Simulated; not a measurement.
# hypothetical Gd2BCl: parallel and opposed starts, part 2 of 2

Does hypothetical Gd2BCl prefer parallel or opposed moments?

Plane-wave spin-polarised DFT; first run at PBEsol with U = 6 eV on Gd f; each input names its own settings.

So far: Starting point; Coarse relaxation; Relaxation.

In doubt: couplings from runs with rigid moments are approximate, which bears on exchange couplings and what follows from them.

## Step 4: Run 1 (ferro ++)

Level of this step: PBEsol with U = 6 eV on Gd f; plane-wave spin-polarised DFT, collinear, default PAW files, self-consistent single point.

A self-consistent run from these starting moments shows which magnetic state they lead to.

All moments start parallel, the simplest order.

Contents of input.yaml:

```yaml
crystal:
  lattice:
    - [1.91402746, 1.10506411, 6.65326464]
    - [-1.91402746, 1.10506411, 6.65326464]
    - [0.0, -2.2101287, 6.65326456]
  atoms:
    - { symbol: Gd, position: [0.76485002, 0.76485002, 0.76485002], spin: 7.0 }
    - { symbol: Gd, position: [0.23514998, 0.23514998, 0.23514998], spin: 7.0 }
    - { symbol: B, position: [0.5, 0.5, 0.5] }
    - { symbol: Cl, position: [0.0, 0.0, 0.0] }
magnetization:
  spin_polarized: true
kpoints:
  mp_grid: { grid: [12, 12, 12] }
hamiltonian:
  xc: pbesol
  hubbard:
    sites: [{ species: Gd, l: f, u_eff: 6.0 }]
    projectors: ortho-atomic
scf:
  occupations: { method: fermi_dirac, width: 0.15 }
  lower_state_search: "off"
checkpoint:
  write: ground.run
  compress: false
  write_wavefunctions: false
  write_every: 100000
```

Run with:

```
$ dft run input.yaml --threads 2 --pin off --max-ram 5120MiB --backend cpu --events-out ev --progress --plain --runs-dir out
```

Numbers of over 12 decimals in the logs are rounded to 6 here.

Log:

```text
[...]
Crystal: 4 atoms, lattice volume = 84.435 Å³
Basis set: ecut = 420 eV, 1661 PW (Γ), FFT grids on a1−a3, a2−a3, a3
Bands: 36, of which v1, the nominal top of the filled ones, is band 23 counted from 1 (22 counted from 0)
Symmetry: 12 space group operations
[...]
k-points: 189 of 1728
[...]
Starting moments: Σ|m| = 14 μB on 2 of 4 sites
[...]
SCF iter   1: F=—  HF=-19683.374436 eV  |F-HF|=—  |Δ(HF+E_count)|=         —  Δρ=2.69e-1 (↑2.30e-1 ↓2.69e-1)  dr2=1.18e2  dr2_m=4.29e1  M=15.093 μB ∫|m|=15.355 μB  β_m=1.00  ethr=3.10e-3  ⟨swp⟩=5.3  Hψ=52741  notcnv=0
[...]
SCF iter  15: F=-19672.760913 eV  HF=-19672.760913 eV  |F-HF|=6.24e-9  |Δ(HF+E_count)|=   1.90e-8  Δρ=4.21e-6 (↑2.91e-6 ↓4.21e-6)  dr2=3.79e-8  dr2_m=3.72e-9  M=14.395 μB ∫|m|=14.482 μB  ethr=2.17e-10  ⟨swp⟩=6.7  Hψ=72346  notcnv=0
SCF 1, on 36 bands, converged in 15 iterations: F = -19672.760913 eV; the run's SCF on all bands comes behind
[...]
The result of the SCF on 36 bands, without forces or a stress, told ahead of the SCF on all bands, whose result is the run's:
SCF converged after 15 iterations
Magnetization: 14.3947 μB (30.1973 up, 15.8027 down)
Absolute magnetization: 14.4822 μB (∫|ρ↑−ρ↓|, with the PAW one-centre terms)
[...]
Per-site moments (μB) at R_I (Å): [(6.993428, 1.071954), (6.993428, 1.071954), (-0.016488, 1.071954), (-0.014066, 1.218459)]
Free energy (F): -19672.760913 eV
[...]
Internal energy: -19672.591489 eV  (E = F + TS)
E sigma→0 (E₀):  -19672.676201 eV
Entropy (-TS):   -0.169424 eV (-42.356 meV/atom)
Fermi energy:    12.265368 eV
[...]
--- Band table (eV; the first three rows and the last of 378) ---
  k-point 0 ↑: bands = [... 19 lower, 4.5697, 4.5697, 4.5968, 4.6022, 5.4422, 6.1666, 6.6416, 6.6416, ... 9 higher]
  k-point 1 ↑: bands = [... 19 lower, 4.5664, 4.5687, 4.5925, 4.5956, 5.4735, 6.0587, 6.6237, 6.7344, ... 9 higher]
  k-point 2 ↑: bands = [... 19 lower, 4.5584, 4.5660, 4.5784, 4.5816, 5.5612, 5.8373, 6.5732, 6.8752, ... 9 higher]
  k-point 188 ↓: bands = [... 19 lower, 14.7123, 15.2117, 15.2117, 15.5408, 15.5408, 15.5795, 15.6196, 15.6301, ... 9 higher]
Bands: 37, of which v1, the nominal top of the filled ones, is band 23 counted from 1 (22 counted from 0)
[...]
SCF iter   2: F=-19672.760913 eV  HF=-19672.760913 eV  |F-HF|=2.42e-9  |Δ(HF+E_count)|=   9.75e-9  Δρ=3.38e-6 (↑2.38e-6 ↓3.38e-6)  dr2=2.48e-8  dr2_m=2.69e-9  M=14.395 μB ∫|m|=14.482 μB  ethr=8.26e-11  ⟨swp⟩=6.3  Hψ=47525  notcnv=0
SCF 2 converged in 2 iterations: F = -19672.760913 eV  dr2 = 2.48e-8
SCF converged after 17 iterations (15 of them on 36 bands)
Magnetization: 14.3947 μB (30.1973 up, 15.8027 down)
Absolute magnetization: 14.4822 μB (∫|ρ↑−ρ↓|, with the PAW one-centre terms)
[...]
Per-site moments (μB) at R_I (Å): [(6.993429, 1.071954), (6.993429, 1.071954), (-0.016474, 1.071954), (-0.014066, 1.218459)]
Free energy (F): -19672.760913 eV
[...]
Internal energy: -19672.591489 eV  (E = F + TS)
E sigma→0 (E₀):  -19672.676201 eV
Entropy (-TS):   -0.169424 eV (-42.356 meV/atom)
Fermi energy:    12.265371 eV
[...]
--- Band table (eV; the first three rows and the last of 378) ---
  k-point 0 ↑: bands = [... 19 lower, 4.5696, 4.5696, 4.5968, 4.6022, 5.4422, 6.1666, 6.6416, 6.6416, ... 10 higher]
  k-point 1 ↑: bands = [... 19 lower, 4.5663, 4.5687, 4.5924, 4.5956, 5.4734, 6.0587, 6.6236, 6.7344, ... 10 higher]
  k-point 2 ↑: bands = [... 19 lower, 4.5583, 4.5660, 4.5784, 4.5815, 5.5612, 5.8373, 6.5732, 6.8752, ... 10 higher]
  k-point 188 ↓: bands = [... 19 lower, 14.7123, 15.2117, 15.2117, 15.5407, 15.5407, 15.5795, 15.6196, 15.6300, ... 10 higher]
Occupation matrices written to <dir>
```

The job ended after 79 s (2 threads of Arm Neoverse V2, shared host; peak memory 1.1 GiB; 2.5 min of CPU time).

Site moment by atom:

```csv
atom,site moment (μB)
Gd1,6.99
Gd2,6.99
B3,-0.02
Cl4,-0.01
```

The run ends ferromagnetic, with moments up to 6.99 μB.

## Step 5: Run 2 (antiferro +−)

Now an order with opposed moments, at the same cutoff and smearing.

input.yaml, the sections that differ from step 4:

```yaml
crystal:
  lattice:
    - [1.91402746, 1.10506411, 6.65326464]
    - [-1.91402746, 1.10506411, 6.65326464]
    - [0.0, -2.2101287, 6.65326456]
  atoms:
    - { symbol: Gd, position: [0.76485002, 0.76485002, 0.76485002], spin: 7.0 }
    - { symbol: Gd, position: [0.23514998, 0.23514998, 0.23514998], spin: -7.0 }
    - { symbol: B, position: [0.5, 0.5, 0.5] }
    - { symbol: Cl, position: [0.0, 0.0, 0.0] }
output:
  write_density: true
  write_potential: true
  elf: true
  volumetric_format: npy
# magnetization, kpoints, hamiltonian, scf, checkpoint: as in step 4
```

Log:

```text
[...]
Crystal: 4 atoms, lattice volume = 84.435 Å³
Basis set: ecut = 420 eV, 1661 PW (Γ), FFT grids on a1−a2, a2, −a2+a3
Bands: 36, of which v1, the nominal top of the filled ones, is band 23 counted from 1 (22 counted from 0)
Symmetry: 6 space group operations
[...]
k-points: 189 of 1728 (time reversal used)
[...]
Starting moments: Σ|m| = 14 μB on 2 of 4 sites
Starting magnetic order: antiferromagnet; an inversion exchanges its spin sublattices: spin-degenerate at every k-point
[...]
SCF iter   1: F=—  HF=-19683.674109 eV  |F-HF|=—  |Δ(HF+E_count)|=         —  Δρ=2.50e-1 (↑2.50e-1 ↓2.50e-1)  dr2=1.19e2  dr2_m=4.29e1  M=0.000 μB ∫|m|=15.106 μB  β_m=1.00  ethr=3.10e-3  ⟨swp⟩=5.3  Hψ=54830  notcnv=0
[...]
SCF iter  15: F=-19672.769625 eV  HF=-19672.769625 eV  |F-HF|=1.09e-8  |Δ(HF+E_count)|=   1.34e-9  Δρ=1.98e-6 (↑1.83e-6 ↓1.98e-6)  dr2=2.41e-8  dr2_m=3.27e-10  M=-0.000 μB ∫|m|=14.511 μB  ethr=2.17e-10  ⟨swp⟩=8.5  Hψ=69821  notcnv=0
SCF 1, on 36 bands, converged in 15 iterations: F = -19672.769625 eV; the run's SCF on all bands comes behind
[...]
SCF converged after 15 iterations
Magnetization: -0.0000 μB (23.0000 up, 23.0000 down)
Absolute magnetization: 14.5113 μB (∫|ρ↑−ρ↓|, with the PAW one-centre terms)
[...]
Per-site moments (μB) at R_I (Å): [(7.002470, 1.071954), (-7.002471, 1.071954), (-2.0471600107717866e-8, 1.071954), (3.961208792324345e-8, 1.218459)]
Free energy (F): -19672.769625 eV
[...]
Internal energy: -19672.612556 eV  (E = F + TS)
E sigma→0 (E₀):  -19672.691090 eV
Entropy (-TS):   -0.157070 eV (-39.267 meV/atom)
Fermi energy:    12.237254 eV
[...]
--- Band table (eV; the first three rows and the last of 378) ---
  k-point 0 ↑: bands = [... 19 lower, 6.6082, 10.6007, 12.0479, 12.0479, 13.2329, 13.6833, 13.6833, 14.5139, ... 9 higher]
  k-point 1 ↑: bands = [... 19 lower, 6.7558, 10.6195, 11.7740, 12.0360, 13.3297, 13.6328, 13.8611, 14.5009, ... 9 higher]
  k-point 2 ↑: bands = [... 19 lower, 6.9388, 10.7066, 11.3327, 12.0259, 13.0956, 13.9772, 14.3175, 14.3882, ... 9 higher]
  k-point 188 ↓: bands = [... 19 lower, 7.4972, 9.6154, 11.6245, 11.6245, 13.1315, 14.1910, 14.1910, 14.3915, ... 9 higher]
Bands: 37, of which v1, the nominal top of the filled ones, is band 23 counted from 1 (22 counted from 0)
[...]
SCF iter   2: F=-19672.769625 eV  HF=-19672.769625 eV  |F-HF|=3.58e-9  |Δ(HF+E_count)|=   5.81e-9  Δρ=1.50e-6 (↑1.46e-6 ↓1.50e-6)  dr2=1.40e-8  dr2_m=1.10e-10  M=-0.000 μB ∫|m|=14.511 μB  ethr=5.62e-11  ⟨swp⟩=6.9  Hψ=58475  notcnv=0
SCF 2 converged in 2 iterations: F = -19672.769625 eV  dr2 = 1.40e-8
SCF converged after 17 iterations (15 of them on 36 bands)
Magnetization: -0.0000 μB (23.0000 up, 23.0000 down)
Absolute magnetization: 14.5113 μB (∫|ρ↑−ρ↓|, with the PAW one-centre terms)
[...]
Per-site moments (μB) at R_I (Å): [(7.002470, 1.071954), (-7.002471, 1.071954), (2.383145590027471e-8, 1.071954), (2.8863835584093787e-9, 1.218459)]
Free energy (F): -19672.769625 eV
[...]
Internal energy: -19672.612554 eV  (E = F + TS)
E sigma→0 (E₀):  -19672.691090 eV
Entropy (-TS):   -0.157071 eV (-39.268 meV/atom)
Fermi energy:    12.237262 eV
[...]
--- Band table (eV; the first three rows and the last of 378) ---
  k-point 0 ↑: bands = [... 19 lower, 6.6082, 10.6007, 12.0479, 12.0479, 13.2329, 13.6833, 13.6833, 14.5139, ... 10 higher]
  k-point 1 ↑: bands = [... 19 lower, 6.7558, 10.6195, 11.7740, 12.0360, 13.3297, 13.6328, 13.8611, 14.5009, ... 10 higher]
  k-point 2 ↑: bands = [... 19 lower, 6.9388, 10.7066, 11.3327, 12.0259, 13.0956, 13.9772, 14.3175, 14.3882, ... 10 higher]
  k-point 188 ↓: bands = [... 19 lower, 7.4973, 9.6154, 11.6245, 11.6245, 13.1315, 14.1910, 14.1910, 14.3915, ... 10 higher]
Occupation matrices written to <dir>
```

Wall time 2.5 min (2 threads); peak memory 1.2 GiB.

Site moment by atom:

| atom | site moment (μB) |
| --- | --- |
| Gd1 | 7.00 |
| Gd2 | -7.00 |
| B3 | 0.00 |
| Cl4 | 0.00 |

The run ends antiferromagnetic, with moments up to 7.00 μB, 2.18 meV an atom below the first run in free energy.

Spin density in the ac plane of the conventional cell at fractional y = 0.000, with atoms of Gd and B and Cl within 0.2 Å of it.

Ten even steps from '_' (-10 e/Å³) to '@' (11 e/Å³), each cell a mean:
```
============================
============================
============================
============================
++========================++
@@##++================++**%%
++++======================++
============================
============================
============================
============================
============================
============================
============================
============================
============================
============================
----======================--
__..--==================--__
============================
============================
============================
============================
============================
```
Columns run along a (3.8 Å), rows up along c (20.0 Å), edges of the conventional cell, whose origin can differ from the input's. Atoms in or near the plane, at fractional coordinates: Gd at (0.00, 0.76), Gd at (0.00, 0.24), B at (0.00, 0.50), Cl at (0.00, 0.00).

Valence density in the ac plane of the conventional cell at fractional y = 0.000, with atoms of Gd and B and Cl within 0.2 Å of it. It is the smooth field of the valence electrons, not physical close to the nuclei.

Ten steps, logarithmic in the rise over the least value, from '0' (0 e/Å³) to '9' (11 e/Å³), each cell a mean:
```
55532100012455
22111112111112
00011223221000
11111222221111
65422222222356
99752111113689
76531100012456
00001222211000
00001122211000
00001122110000
22211222221122
33322111112333
33322111112333
11111222221111
00001112110000
00001222211000
11111122211111
87631100012467
99752111113689
54322222222234
01111222221110
00011223221000
32211111111123
45542100013455
```
Columns run along a (3.8 Å), rows up along c (20.0 Å), edges of the conventional cell, whose origin can differ from the input's. Atoms in or near the plane, at fractional coordinates: Gd at (0.00, 0.76), Gd at (0.00, 0.24), B at (0.00, 0.50), Cl at (0.00, 0.00).

ELF in the ac plane of the conventional cell at fractional y = 0.000, with atoms of Gd and B and Cl within 0.2 Å of it. It is the smooth field of the valence electrons, not physical close to the nuclei.

Values, 24 rows by 14 columns, each cell a mean:
```
0.70 0.78 0.82 0.73 0.50 0.24 0.07 0.05 0.12 0.33 0.62 0.79 0.82 0.74
0.44 0.40 0.30 0.17 0.11 0.12 0.16 0.17 0.13 0.10 0.11 0.22 0.34 0.43
0.21 0.19 0.16 0.14 0.15 0.19 0.24 0.26 0.22 0.17 0.14 0.15 0.18 0.20
0.22 0.23 0.28 0.35 0.42 0.45 0.46 0.46 0.45 0.44 0.39 0.32 0.26 0.23
0.57 0.51 0.40 0.26 0.29 0.48 0.65 0.69 0.59 0.40 0.26 0.32 0.45 0.54
0.51 0.71 0.79 0.60 0.25 0.15 0.25 0.31 0.21 0.16 0.39 0.71 0.79 0.63
0.65 0.62 0.51 0.31 0.14 0.13 0.18 0.20 0.15 0.11 0.18 0.40 0.57 0.64
0.09 0.08 0.09 0.18 0.37 0.54 0.65 0.67 0.62 0.48 0.27 0.12 0.08 0.08
0.06 0.07 0.09 0.18 0.31 0.43 0.50 0.51 0.47 0.39 0.25 0.13 0.07 0.06
0.38 0.30 0.17 0.09 0.08 0.12 0.16 0.18 0.15 0.10 0.08 0.12 0.22 0.34
0.75 0.70 0.56 0.32 0.18 0.18 0.24 0.27 0.23 0.18 0.23 0.43 0.62 0.73
0.29 0.44 0.67 0.71 0.54 0.32 0.18 0.16 0.23 0.41 0.62 0.71 0.58 0.35
0.44 0.55 0.68 0.65 0.46 0.28 0.17 0.15 0.20 0.33 0.55 0.70 0.65 0.49
0.72 0.64 0.47 0.26 0.16 0.19 0.27 0.30 0.23 0.15 0.17 0.34 0.56 0.69
0.27 0.21 0.13 0.08 0.09 0.12 0.16 0.17 0.14 0.10 0.08 0.09 0.16 0.24
0.05 0.06 0.09 0.20 0.38 0.52 0.60 0.62 0.57 0.48 0.31 0.15 0.08 0.05
0.16 0.13 0.11 0.14 0.29 0.46 0.57 0.59 0.53 0.40 0.22 0.12 0.12 0.15
0.69 0.71 0.63 0.41 0.16 0.09 0.13 0.15 0.11 0.10 0.25 0.52 0.68 0.70
0.56 0.73 0.77 0.56 0.25 0.20 0.34 0.40 0.27 0.18 0.36 0.68 0.78 0.65
0.43 0.38 0.30 0.26 0.36 0.54 0.67 0.70 0.63 0.47 0.29 0.26 0.33 0.41
0.25 0.27 0.30 0.33 0.35 0.36 0.36 0.37 0.37 0.36 0.35 0.32 0.28 0.26
0.18 0.16 0.13 0.10 0.12 0.18 0.24 0.27 0.23 0.16 0.11 0.11 0.14 0.17
0.58 0.54 0.43 0.26 0.13 0.09 0.11 0.12 0.11 0.11 0.18 0.34 0.48 0.57
0.58 0.74 0.83 0.80 0.59 0.29 0.08 0.05 0.15 0.41 0.70 0.83 0.80 0.66
```
Columns run along a (3.8 Å), rows up along c (20.0 Å), edges of the conventional cell, whose origin can differ from the input's. Atoms in or near the plane, at fractional coordinates: Gd at (0.00, 0.76), Gd at (0.00, 0.24), B at (0.00, 0.50), Cl at (0.00, 0.00).

## Step 6: Order 3, typed as antiferro q=(0,1/2,1/2) +−−+

Wavevectors q are in fractions of the reciprocal vectors of the first cell as typed.

This order needs a doubled cell of 8 atoms.

input.yaml, the sections that differ from step 5:

```yaml
crystal:
  lattice:
    - [1.91402746, 1.10506411, 6.65326464]
    - [-3.82805492, 2.21012822, 13.30652928]
    - [-1.91402746, -1.10506459, 13.3065292]
  atoms:
    - { symbol: Gd, position: [0.76485002, 0.0, 0.76485002], spin: 7.0 }
    - { symbol: Gd, position: [0.76485002, 0.5, 0.76485002], spin: -7.0 }
    - { symbol: Gd, position: [0.23514998, 0.0, 0.23514998], spin: -7.0 }
    - { symbol: Gd, position: [0.23514998, 0.5, 0.23514998], spin: 7.0 }
    - { symbol: B, position: [0.5, 0.0, 0.5] }
    - { symbol: B, position: [0.5, 0.5, 0.5] }
    - { symbol: Cl, position: [0.0, 0.0, 0.0] }
    - { symbol: Cl, position: [0.0, 0.5, 0.0] }
kpoints:
  mp_grid: { grid: [12, 6, 12] }
# magnetization, hamiltonian, scf, checkpoint: as in step 5
# output: removed
```

Log:

```text
band count auto-derived: 73, from the close of a first SCF at 72 (N_el = 92.0; filled up to band 46; 72 by the electrons, moments and atoms)
Engine: dft, aarch64-unknown-linux-gnu
Pseudopotentials: kind: paw
Pseudopotential: Gd, paw, valence charge 18, recommended cutoff 420 eV (normal), Gd.paw
Pseudopotential: B, paw, valence charge 3, recommended cutoff 420 eV (normal), B.paw
[...]
preconditioner: auto → Kerker (q_TF=auto, 2.466 Å⁻¹)  [metal: Δε(μ)=0.006 eV  Ē_g=13.962 eV  σ=0.150 eV  W_gap=0.01  n_scr=44 (ndim 8)  ℏωp=26.2 eV  f_vac=0.000  D(μ)=4.02/eV (n_scr^D=30)]
spin=Collinear: Kerker preconditioning applied to the charge; magnetization (m = ρ↑ − ρ↓) channel mixes plain (no charge-response kernel on spin).
[key lines of the parts left out:]
SCF converged after 15 iterations
Magnetization: 0.0000 μB (46.0000 up, 46.0000 down)
Free energy (F): -39345.548299 eV
Fermi energy:    12.237172 eV
```

Elapsed: 4.4 min, on 2 threads; peak memory 4.1 GiB.

The run was cut off at the time limit after its SCF loop had closed; no result of it is taken.

## Step 7: Start 4: antiferro q=(0,0,1/2) +−−+

This order needs a doubled cell of 8 atoms.

input.yaml, the sections that differ from step 6:

```yaml
crystal:
  lattice:
    - [1.91402746, 1.10506411, 6.65326464]
    - [-1.91402746, 1.10506411, 6.65326464]
    - [0.0, -4.4202574, 13.30652912]
  atoms:
    - { symbol: Gd, position: [0.76485002, 0.76485002, 0.38242501], spin: 7.0 }
    - { symbol: Gd, position: [0.76485002, 0.76485002, 0.88242501], spin: -7.0 }
    - { symbol: Gd, position: [0.23514998, 0.23514998, 0.11757499], spin: -7.0 }
    - { symbol: Gd, position: [0.23514998, 0.23514998, 0.61757499], spin: 7.0 }
    - { symbol: B, position: [0.5, 0.5, 0.25] }
    - { symbol: B, position: [0.5, 0.5, 0.75] }
    - { symbol: Cl, position: [0.0, 0.0, 0.0] }
    - { symbol: Cl, position: [0.0, 0.0, 0.5] }
kpoints:
  mp_grid: { grid: [12, 12, 6] }
# magnetization, hamiltonian, scf, checkpoint: as in step 6
```

Log:

```text
band count auto-derived: 73, from the close of a first SCF at 72 (N_el = 92.0; filled up to band 46; 72 by the electrons, moments and atoms)
Engine: dft, aarch64-unknown-linux-gnu
Pseudopotentials: kind: paw
Pseudopotential: Gd, paw, valence charge 18, recommended cutoff 420 eV (normal), Gd.paw
Pseudopotential: B, paw, valence charge 3, recommended cutoff 420 eV (normal), B.paw
[...]
spin=Collinear: Kerker preconditioning applied to the charge; magnetization (m = ρ↑ − ρ↓) channel mixes plain (no charge-response kernel on spin).
SCF iter   2: F=—  HF=-39345.550353 eV  |F-HF|=—  |Δ(HF+E_count)|=   2.27e-4  Δρ=1.31e-6 (↑1.31e-6 ↓1.31e-6)  dr2=1.74e-8  dr2_m=1.32e-10  M=0.000 μB ∫|m|=29.047 μB  β_m=0.62  ethr=2.62e-11  ⟨swp⟩=8.5  Hψ=87948  notcnv=0
[key lines of the parts left out:]
SCF converged after 15 iterations
Magnetization: 0.0000 μB (46.0000 up, 46.0000 down)
Free energy (F): -39345.550353 eV
Fermi energy:    12.236200 eV
```

The job ended after 4.4 min (2 threads; peak memory 4.1 GiB).

The run was cut off at the time limit after its SCF loop had closed; no result of it is taken.

## Step 8: Ranking

Lowest of the starts tried; no proof of the ground state. Ranking, by row:

```
 typed order        final state  order kept  energy over the lowest (meV an atom)  energy (meV a magnetic atom)  largest moment (μB)  net moment (μB a cell)  atoms
antiferro +-  antiferromagnetic         yes                                     0                             0                7.002                       0      4
    ferro ++      ferromagnetic         yes                                 2.178                         4.356                6.993                   14.39      4
```

## Step 9: What came out

| Property | Result |
| --- | --- |
| lowest of the finished runs | antiferromagnetic (typed antiferro +−) |
| largest site moment in that state | 7.00 μB |
| net moment a cell in that state | 0 μB |
| next state | ferromagnetic, 4.36 meV a magnetic atom higher |

What this shows: Of the runs that finished, the antiferromagnetic state from the start «antiferro +−» lies lowest, with moments up to 7.00 μB, 4.4 meV a magnetic atom below the next, a ferromagnetic state. The ranking misses a lower state: the start «antiferro q=(0,0,1/2) +−−+» had converged 1.4 meV an atom below the lowest ranked state before its run was cut in a later stage. When it was cut no result file was written. The moments on Gd change by no more than 1 % between the orders, so they keep their size. A coupling run on the lowest state with moments reads a negative rotation (-16 meV a cell at q = (0.00, -0.50, -0.50) of its cell, a point of a coarse mesh), so another order, collinear or not, may lie lower; for orders in the ranking the self-consistent energies outweigh this reading. Not in the ranking, since the run did not finish: «antiferro q=(0,1/2,1/2) +−−+» and «antiferro q=(0,0,1/2) +−−+». When it was cut, «antiferro q=(0,1/2,1/2) +−−+» had a Harris–Foulkes energy 1.1 meV an atom below the lowest ranked state, so the ranking may miss the ground state. When it was cut, «antiferro q=(0,0,1/2) +−−+» had a Harris–Foulkes energy 1.4 meV an atom below the lowest ranked state, so the ranking may miss the ground state. These are free energies at a smearing of 0.15 eV. Over both relaxations the volume changed by +3.3 %. The shortest Gd–Gd distance went from 3.36 to 3.52 Å.

Caveats: Only free energies at a smearing of 0.15 eV are compared; with states at the Fermi level the differences shift at zero width. Only the starts of this study were tried, which is no proof of the ground state: further patterns and wavevectors are not in the ranking. This is not the lowest state: the start «antiferro q=(0,0,1/2) +−−+» had converged 1.4 meV an atom lower before its run was cut in a later stage, so the results are those of an excited state. The program's own search for lower states was off in the run that this rests on. The 4f shell is half filled, so it carries no orbital moment to first order.

[Logs and program files are shortened in this print: banners, set-up blocks, solver, clock and traceback lines can be left out without a mark of their own.]

[Logs are printed without paths, hosts, clocks, repeated set-up lines and the standing remarks that a program may print on its own settings, such as how far it seeks lower states.]

[Hosts, paths, dates, database ids (printed as entryN), source tags and the programs' standing remarks are cut or masked in the printed files.]

[Where a cell is said to come from a database of computed structures, the database is the Materials Project.]
